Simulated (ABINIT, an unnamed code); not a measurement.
# KI (Fm-3m): G0W0 on several meshes in ABINIT, part 2 of 2

How does the mesh move the gap of KI (Fm-3m)?

ABINIT 10.8.3.22 (patched build); PBE and many-body steps on it, plane waves. Known limits of the many-body steps: not at the basis limit; no spin-orbit coupling; coarse k mesh.

So far. Step 4 (2×2×2): The gap on the mesh goes from 3.96 eV to 5.66 eV, a correction of +1.69 eV. Step 5 (Empty states on the mesh, 4×4×4 mesh, 72 bands): On this mesh the gap is 3.962 eV.

**6. Screening, 4×4×4 mesh, 66 bands, screening to 114.3 eV**

This step: RPA screening on PBE, plane waves, norm-conserving pseudopotentials.

File run.abi:

```
acell 3*1.0 Angstrom
rprim 
  0.000000000000 3.532775000000 3.532775000000
  3.532775000000 0.000000000000 3.532775000000
  3.532775000000 3.532775000000 -0.000000000000
ntypat 2
znucl 19 53
natom 2
typat 1 2
xred 
  0.000000000000 0.000000000000 0.000000000000
  0.500000000000 0.500000000000 0.500000000000
pp_dirpath "pseudos"
pseudos "K.upf, I.upf"
ecut 33
ngkpt 4 4 4
nshiftk 1
shiftk 0 0 0
kptopt 1
chksymbreak 0
istwfk *1
occopt 1
irdwfk 1
optdriver 3
nband 66
ecuteps 4.2
inclvkb 2
awtr 1
symchi 1
indata_prefix "in"
outdata_prefix "out"
tmpdata_prefix "tmp"
```

On the command line:

```console
abinit run.abi > log
```

Numbers of over 12 decimals in the logs are rounded to 6 here.

The program printed:

```text
.Version 10.8.3.22 of ABINIT. v10.8.2 released Aug 2026.

 Symmetries : space group Fm -3 m (#225); Bravais cF (face-center cubic)
[... echo of the input left out ...]
== DATASET  1 ==================================================================
-   mpi_nproc: 1, omp_nthreads: -1 (-1 if OMP is not activated)

--- !DatasetInfo
iteration_state: {dtset: 1, }
dimensions: {natom: 2, nkpt: 8, mband: 66, nsppol: 1, nspinor: 1, nspden: 1, mpw: 5434, }
cutoff_energies: {ecut:  33.0, pawecutdg:  -1.0, }
electrons: {nelect:   1.60000000E+01, charge:   0.00000000E+00, occopt:   1.00000000E+00, tsmear:   1.00000000E-02, }

 SCREENING: Calculation of the susceptibility and dielectric matrices

 Based on a program developped by R.W. Godby, V. Olevano, G. Onida, and L. Reining.
 Incorporated in ABINIT by V. Olevano, G.-M. Rignanese, and M. Torrent.
.Using double precision arithmetic ; gwpc =  8

[... cell and pseudopotentials left out ...]
--------------------------------------------------------------------------------

 ==== K-mesh for the wavefunctions ====
 Number of points in the irreducible wedge :     8
[... list of points left out ...]
 Together with 48 symmetry operations and time-reversal symmetry
 yields    64 points in the full Brillouin Zone.

 ==== Q-mesh for the screening function ====
 Number of points in the irreducible wedge :     8
[... list of points left out ...]
 Together with 48 symmetry operations and time-reversal symmetry
 yields    64 points in the full Brillouin Zone.

 setmesh: FFT mesh size selected  =    36x   36x   36
          total number of points  =        46656

 vcoul_init : cutoff-mode = AUXILIARY_FUNCTION
 q-points for optical limit:   1
     1)      0.000010    0.000020    0.000030

- screening: taking advantage of time-reversal symmetry
- Maximum band index for partially occupied states nbvw = 8
- Remaining bands to be divided among processors   nbcw = 58
- Number of bands treated by each node ~58

 Number of electrons calculated from density =   16.0000; Expected =   16.0000
 average of density, n =  0.026887
 r_s =    2.0707
 omega_plasma =   15.8172 [eV]

 calculating chi0 at frequencies [eV] :
  1    0.000000E+00    0.000000E+00
  2    0.000000E+00    1.581715E+01

--------------------------------------------------------------------------------
  q-point number  1        q = ( 0.000000, 0.000000, 0.000000) [r.l.u.]
--------------------------------------------------------------------------------
[... chi0 elements left out ...]
 For q-point:  0.000010 0.000020 0.000030
  dielectric constant =   2.6360
  dielectric constant without local fields =   3.2565

  Average fulfillment of the sum rule on Im[epsilon] for q-point    1 :     67.79  [%]
[... wings left out ...]
  q-point number  2        q = ( 0.250000, 0.000000, 0.000000) [r.l.u.]
--------------------------------------------------------------------------------
[... chi0 elements left out ...]
  Average fulfillment of the sum rule on Im[epsilon] for q-point    2 :     82.39  [%]

 [... 6 further q-points ...]
```

Numbers from this step:

| Quantity | Value |
| --- | --- |
| ε∞ with local fields, on this mesh, along the program's q direction | 2.636 |
| the same without local fields | 3.256 |
| plasma frequency | 15.82 eV |
| plane waves in the screening matrix | 259 |

**7. 4×4×4**

This step: G0W0 on PBE, plane waves, norm-conserving pseudopotentials.

run.abi: that of step 6 with these lines changed.

```diff
@@ -23,8 +23,15 @@
 irdwfk 1
-optdriver 3
+optdriver 4
 nband 66
+gwcalctyp 0
+ecutsigx 33
+symsigma 1
+nkptgw 1
+kptgw 
+  0.0000000000 0.0000000000 0.0000000000
+bdgw 
+  6 12
 ecuteps 4.2
-inclvkb 2
-awtr 1
-symchi 1
+irdscr 1
+ppmodel 1
 indata_prefix "in"
```

On the command line:

```console
abinit run.abi > log
```

The program printed:

```text
.Version 10.8.3.22 of ABINIT. v10.8.2 released Aug 2026.

 Symmetries : space group Fm -3 m (#225); Bravais cF (face-center cubic)
[... echo of the input left out ...]
== DATASET  1 ==================================================================
-   mpi_nproc: 1, omp_nthreads: -1 (-1 if OMP is not activated)

--- !DatasetInfo
iteration_state: {dtset: 1, }
dimensions: {natom: 2, nkpt: 8, mband: 66, nsppol: 1, nspinor: 1, nspden: 1, mpw: 5434, }
cutoff_energies: {ecut:  33.0, pawecutdg:  -1.0, }
electrons: {nelect:   1.60000000E+01, charge:   0.00000000E+00, occopt:   1.00000000E+00, tsmear:   1.00000000E-02, }

 SIGMA: Calculation of the GW corrections

 Based on a program developped by R.W. Godby, V. Olevano, G. Onida, and L. Reining.
 Incorporated in ABINIT by V. Olevano, G.-M. Rignanese, and M. Torrent.
.Using double precision arithmetic ; gwpc =  8

[... cell and pseudopotentials left out ...]
--------------------------------------------------------------------------------

 ==== K-mesh for the wavefunctions ====
 Number of points in the irreducible wedge :     8
[... list of points left out ...]
 Together with 48 symmetry operations and time-reversal symmetry
 yields    64 points in the full Brillouin Zone.

 ==== Q-mesh for screening function ====
 Number of points in the irreducible wedge :     8
[... list of points left out ...]
 Together with 48 symmetry operations and time-reversal symmetry
 yields    64 points in the full Brillouin Zone.

 vcoul_init : cutoff-mode = AUXILIARY_FUNCTION
 q-points for optical limit:   1
     1)      0.000010    0.000020    0.000030
 setmesh: FFT mesh size selected  =    50x   50x   50
          total number of points  =       125000

 Number of electrons calculated from density =   16.0000; Expected =   16.0000
[...]
number of q-points in BZ                           64
 number of frequencies for dSigma/dE                 9
 frequency step for dSigma/dE [eV]                0.25
 number of omega for Sigma on real axis              0
 max omega for Sigma on real axis  [eV]           0.00
 zcut for avoiding poles [eV]                     0.10

 EPSILON^-1 parameters (SCR file):
 dimension of the eps^-1 matrix on file            259
 dimension of the eps^-1 matrix used               259
 number of plane-waves for wavefunctions          5329
 number of bands                                    66
 number of q-points in IBZ                           8
 number of frequencies                               2
 number of real frequencies                          1
 number of imag frequencies                          1

 matrix elements of self-energy operator (all in [eV])

 Perturbative Calculation

--- !SelfEnergy_ee
iteration_state: {dtset: 1, }
kpoint     : [   0.000,    0.000,    0.000, ]
spin       : 1
KS_gap     :    3.962
QP_gap     :    5.866
Delta_QP_KS:    1.904
data: !SigmaeeData |
     Band     E0 <VxcDFT>   SigX SigC(E0)      Z dSigC/dE  Sig(E)    E-E0       E
        6   0.119 -11.176 -14.233   1.556   0.812  -0.231 -12.395  -1.219  -1.101
        7   0.119 -11.176 -14.233   1.556   0.812  -0.231 -12.395  -1.219  -1.101
        8   0.119 -11.176 -14.233   1.556   0.812  -0.231 -12.395  -1.219  -1.101
        9   4.081  -6.410  -2.934  -2.674   0.853  -0.172  -5.725   0.684   4.765
       10   6.624  -7.766  -3.475  -2.760   0.846  -0.182  -6.471   1.294   7.918
       11   6.624  -7.766  -3.475  -2.760   0.846  -0.182  -6.471   1.294   7.918
       12   6.624  -7.766  -3.475  -2.760   0.846  -0.182  -6.471   1.294   7.918

== END DATASET(S) ==============================================================
================================================================================

 -outvars: echo values of variables after computation  --------
           etotal      0.0000000000E+00
            nband          66
             nkpt           8
          spgroup         225
 [... the other variables as echoed above ...]

 Calculation completed.
```

This step gave:

```
G0W0 gap on the points computed              : 5.866 eV
starting gap on the mesh                     : 3.962 eV
k of the valence top                         : 0, 0, 0
k of the conduction bottom                   : 0, 0, 0
Z at the valence top                         : 0.812
Z at the conduction bottom                   : 0.853
least direct G0W0 gap on the computed points : 5.866 eV
```

Against G0W0 in ABINIT (2×2×2 mesh, 66 bands, screening to 114.3 eV, Godby-Needs plasmon pole), the gap moves by +0.210 eV.

**8. The runs together**

```csv
run,mesh,bands,screening cutoff (eV),DFT gap (eV),gap on the mesh (eV),direct (eV),ε∞ used
2×2×2,2×2×2,66,114.3,3.962,5.656,5.656,3.20
4×4×4,4×4×4,66,114.3,3.962,5.866,5.866,2.64
```

**9. Results**

```json
{
  "2×2×2": "5.656 eV",
  "4×4×4": "5.866 eV",
  "known limits": "not at the basis limit; no spin-orbit coupling; coarse k mesh"
}
```

**Reading.** 4×4×4: +0.210 eV against 2×2×2. Bands and cutoff are finite, so the gap is not at the basis limit. The miss can reach some tenths of an eV and take either sign; the mesh is an error of its own. In the G0W0 runs levels were corrected at 1 k point alone, so a gap called «on the mesh» is the least over those, and an edge elsewhere would be missed. The 2×2×2 mesh is coarse for this cell, which bears on the long-range parts of exchange and screening. The many-body steps are scalar-relativistic: spin-orbit coupling is not in them.

[Paths, hosts, dates, memory and timing lines, banners, echoed tables and standing remarks are left out of the program output.]

[Logs are printed without paths, hosts, clocks, repeated set-up lines and the standing remarks that a program may print on its own settings, such as how far it seeks lower states.]

[Runs of the session that timed out or met a known fault of the program may be left out.]

[Hosts, paths, dates, database ids (printed as entryN), source tags and the programs' standing remarks are cut or masked in the printed files.]

[G0W0 gaps are taken among the corrected bands and points alone; a level outside them can change the order at an edge.]

[Where the unnamed code stands beside ABINIT at settings called matched, ABINIT's density can come from a denser mesh and the files from another edition; pairs whose starting gaps differed by over 0.03 eV were left out, so agreement reads better than it is.]
